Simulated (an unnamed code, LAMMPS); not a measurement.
**aqueous NH4+ and triflate, 1.9 mol of salt per kg of water on h-BN, relaxed from a frame at 400 K (164 atoms): close-ups with forces and charges**

The cell holds 164 atoms: 32 B, 33 N, 32 O, 1 S, 1 C, 3 F and 62 H. Its edges and angles: a = 10.000 Å, b = 8.660 Å, c = 18.565 Å, α = 90.0°, β = 90.0°, γ = 90.0°. It derives from BN (2 layer(s) of h-BN, 4 x 2 rectangular cells, a = 2.5 A). The starting structure: 29 H2O, 1 NH4+, 1 triflate placed at random, at 1.12 g/cm³, on a fixed slab of 2 layer(s) of h-BN, 4 x 2 rectangular cells, a = 2.5 Å, filling the gap to the slab's periodic image; overlaps pushed apart, then 10 ps at 420 K with MMFF94 bonds, angles, torsions, charges and radii (Halgren, J. Comput. Chem. 17, 490 (1996)) in harmonic and 12-6 forms; SPC/E water (Berendsen, Grigera and Straatsma, J. Phys. Chem. 91, 6269 (1987)); UFF radii (Rappe et al., J. Am. Chem. Soc. 114, 10024 (1992)) and scaled formal charges on the fixed solid. Snapshot after 20 ps at 400 K and fixed volume. Regions: solid, 64 atoms (32 B and 32 N); liquid, 100 atoms (32 O, 1 S, 1 C, 3 F, 1 N and 62 H).

Method: Kohn-Sham DFT, revPBE+D4, PAW (set soft_2), plane waves (unnamed code; cutoff 420 eV, Γ point, fixed occupations), at the relaxed geometry.

The whole cell was solved; only parts of it are printed.

The surroundings of S66, the only S atom, nearest first, numbered as they follow in the input and with coordinates relative to it.

```tsv
atom	x	y	z	distance (Å)	bonds	Löwdin charge (e)
S66	0.00	0.00	0.00	0.00	4	2.27
O67	-0.61	-0.63	1.17	1.46	1	-0.74
O65	-0.26	-0.67	-1.29	1.47	1	-0.74
O68	-0.17	1.47	-0.08	1.48	1	-0.75
C69	1.84	-0.22	0.27	1.88	4	0.68
F70	2.15	-1.53	0.22	2.65	1	-0.21
F71	2.53	0.43	-0.68	2.66	1	-0.21
F72	2.20	0.27	1.47	2.66	1	-0.21
H101	-0.58	2.48	1.33	2.88	1	0.39
H122	0.47	0.23	-2.85	2.90	1	0.40
H136	0.27	-2.39	-1.78	2.99	1	0.40
H125	-2.00	2.26	-0.49	3.06	1	0.39
H143	-2.23	-0.35	2.07	3.06	1	0.39
H134	1.37	2.82	-0.74	3.22	1	0.40
H130	-1.14	-2.39	2.01	3.32	1	0.41
H146	-2.15	-0.61	-2.55	3.39	1	0.41
O120	1.15	0.55	-3.48	3.71	2	-0.68
O99	-0.74	3.02	2.14	3.78	2	-0.67
H80	0.90	-1.00	3.70	3.94	1	0.39
H95	-3.87	-0.61	0.53	3.95	1	0.40
O123	-2.88	2.62	-0.68	3.96	2	-0.72
O141	-3.15	-0.24	2.38	3.96	2	-0.68
O135	0.54	-3.19	-2.29	3.96	2	-0.69
O93	-3.83	-1.07	-0.33	3.99	2	-0.72
H100	-1.63	2.75	2.48	4.04	1	0.39
H157	0.70	2.54	3.17	4.12	1	0.39
O132	1.98	3.56	-0.92	4.17	2	-0.69
H79	0.70	0.50	4.09	4.18	1	0.38
H124	-2.99	2.48	-1.65	4.22	1	0.39
O129	-1.65	-3.14	2.37	4.26	2	-0.69
O144	-2.54	-0.42	-3.42	4.28	2	-0.69
H145	-2.46	0.55	-3.52	4.33	1	0.39
O78	0.38	-0.42	4.29	4.33	2	-0.70
H92	2.25	-0.89	-3.63	4.36	1	0.39
H121	0.66	0.83	-4.28	4.41	1	0.40
H137	-0.30	-3.46	-2.72	4.41	1	0.40
H91	2.21	-2.33	-3.13	4.48	1	0.40
H119	-3.26	1.36	2.82	4.51	1	0.38
H94	-4.42	-0.59	-0.95	4.56	1	0.39
H142	-3.17	-0.60	3.30	4.62	1	0.39
H131	-1.13	-3.96	2.15	4.64	1	0.39
H133	1.42	4.23	-1.37	4.67	1	0.39
O156	1.27	2.25	3.92	4.69	2	-0.69
O126	2.45	-2.39	3.32	4.77	2	-0.70
O90	2.83	-1.68	-3.50	4.80	2	-0.71
H133	1.42	-4.43	-1.37	4.85	1	0.39
```

The column of bonds counts only the pairs H-N within 1.27 Å, H-O within 1.21 Å, N-B within 1.88 Å, O-S within 1.88 Å, F-C within 1.62 Å, C-S within 2.21 Å; other neighbours, such as metal atoms beside each other in a compound, aren't counted, and periodic images can show an atom twice.

Local excerpt of 22 atoms (numbers count through the whole input) about N52, picked at random; x, y, z are measured from there.

```tsv
atom	x	y	z	distance (Å)	bonds	Löwdin charge (e)
N52	0.00	0.00	0.00	0.00	3	-0.34
B43	-1.25	-0.72	0.00	1.44	3	0.41
B53	0.01	1.44	0.01	1.44	3	0.41
B51	1.25	-0.72	0.02	1.44	3	0.43
N54	1.25	2.16	0.02	2.50	3	-0.34
N42	-1.25	-2.16	0.02	2.50	3	-0.34
N46	-1.25	2.16	0.04	2.50	3	-0.35
N44	-2.50	0.00	-0.02	2.50	3	-0.34
N60	2.50	0.00	0.00	2.50	3	-0.34
N50	1.25	-2.17	0.00	2.50	3	-0.34
B49	0.00	-2.88	0.02	2.88	3	0.42
B61	2.50	1.44	0.00	2.89	3	0.42
B45	-2.50	1.44	-0.03	2.89	3	0.40
H92	0.43	0.02	2.88	2.92	1	0.39
B21	0.00	0.08	-2.99	2.99	3	0.42
H121	-1.16	1.73	2.24	3.06	1	0.40
N20	0.00	-1.37	-2.96	3.26	3	-0.35
O90	1.01	-0.77	3.02	3.27	2	-0.71
N22	1.25	0.80	-2.95	3.30	3	-0.35
N14	-1.25	0.80	-2.99	3.34	3	-0.35
O120	-0.67	1.45	3.03	3.43	2	-0.68
H91	0.39	-1.43	3.39	3.70	1	0.40
```

The column of bonds counts only the pairs H-N within 1.27 Å, H-O within 1.21 Å, N-B within 1.88 Å, O-S within 1.88 Å, F-C within 1.62 Å, C-S within 2.21 Å; other neighbours, such as metal atoms beside each other in a compound, aren't counted, and periodic images can show an atom twice.

Neighbours are counted within 1.27 Å (H-N), 1.21 Å (H-O), 1.88 Å (N-B), 1.88 Å (O-S), 1.62 Å (F-C), 2.21 Å (C-S), the cutoffs taken from the relaxation.

Length of the force by element and coordination:

```tsv
element	coordination	atoms	mean length of the force (eV/Å)	spread	least	most
B	all	32	0.0044	0.0022	5.0e-4	0.009
C	all	1	0.0048	0	0.0048	0.0048
F	all	3	0.0065	0.0026	0.0028	0.0086
H	all	62	0.0066	0.0041	0.0012	0.0184
N	all	33	0.0043	0.0044	0.0013	0.0281
N	3	32	0.0036	0.0014	0.0013	0.0062
N	4	1	0.0281	0	0.0281	0.0281
O	all	32	0.0107	0.0055	0.0025	0.0248
O	1	3	0.0168	0.0062	0.0097	0.0248
O	2	29	0.0101	0.005	0.0025	0.0232
S	all	1	0.0442	0	0.0442	0.0442
```

Löwdin charges by element and coordination (they lack the spilled electrons, 0.033 e an atom on average):

```tsv
element	coordination	atoms	mean charge (e)	spread	least	most
B	all	32	0.408	0.0106	0.378	0.427
C	all	1	0.679	0	0.679	0.679
F	all	3	-0.208	0.0026	-0.212	-0.205
H	all	62	0.388	0.0139	0.338	0.407
N	all	33	-0.355	0.032	-0.532	-0.340
N	3	32	-0.349	0.006	-0.365	-0.340
N	4	1	-0.532	0	-0.532	-0.532
O	all	32	-0.697	0.0218	-0.753	-0.665
O	1	3	-0.745	0.0056	-0.753	-0.739
O	2	29	-0.692	0.0158	-0.723	-0.665
S	all	1	2.27	0	2.27	2.27
```

The network of contacts between molecules at the start is that of the classical potential that made the cell, and needn't be the one that DFT or experiment would give. Only the Γ point is sampled, in a cell whose shortest periodic width is 9 Å. The Löwdin charges lack the electrons that the projection spills, 0.033 e an atom on average.

Measured cost: 20 s on 4 threads of Intel Xeon 6975P-C (Granite Rapids), shared host (unnamed code, SCF and DOS, revPBE+D4, B32H62CSN33O32F3, 164 atoms, k-mesh 1×1×1, cutoff 420 eV).

[Logs are printed without paths, hosts, clocks, repeated set-up lines and the standing remarks that a program may print on its own settings, such as how far it seeks lower states.]

[Hosts, paths, dates, database ids (printed as entryN), source tags and the programs' standing remarks are cut or masked in the printed files.]

[The MMFF94 radii named for the starting cell were scaled by 0.96; in molecules described by MMFF94, hydrogen bound to N, O or S took a small fixed 12-6 site in their place.]
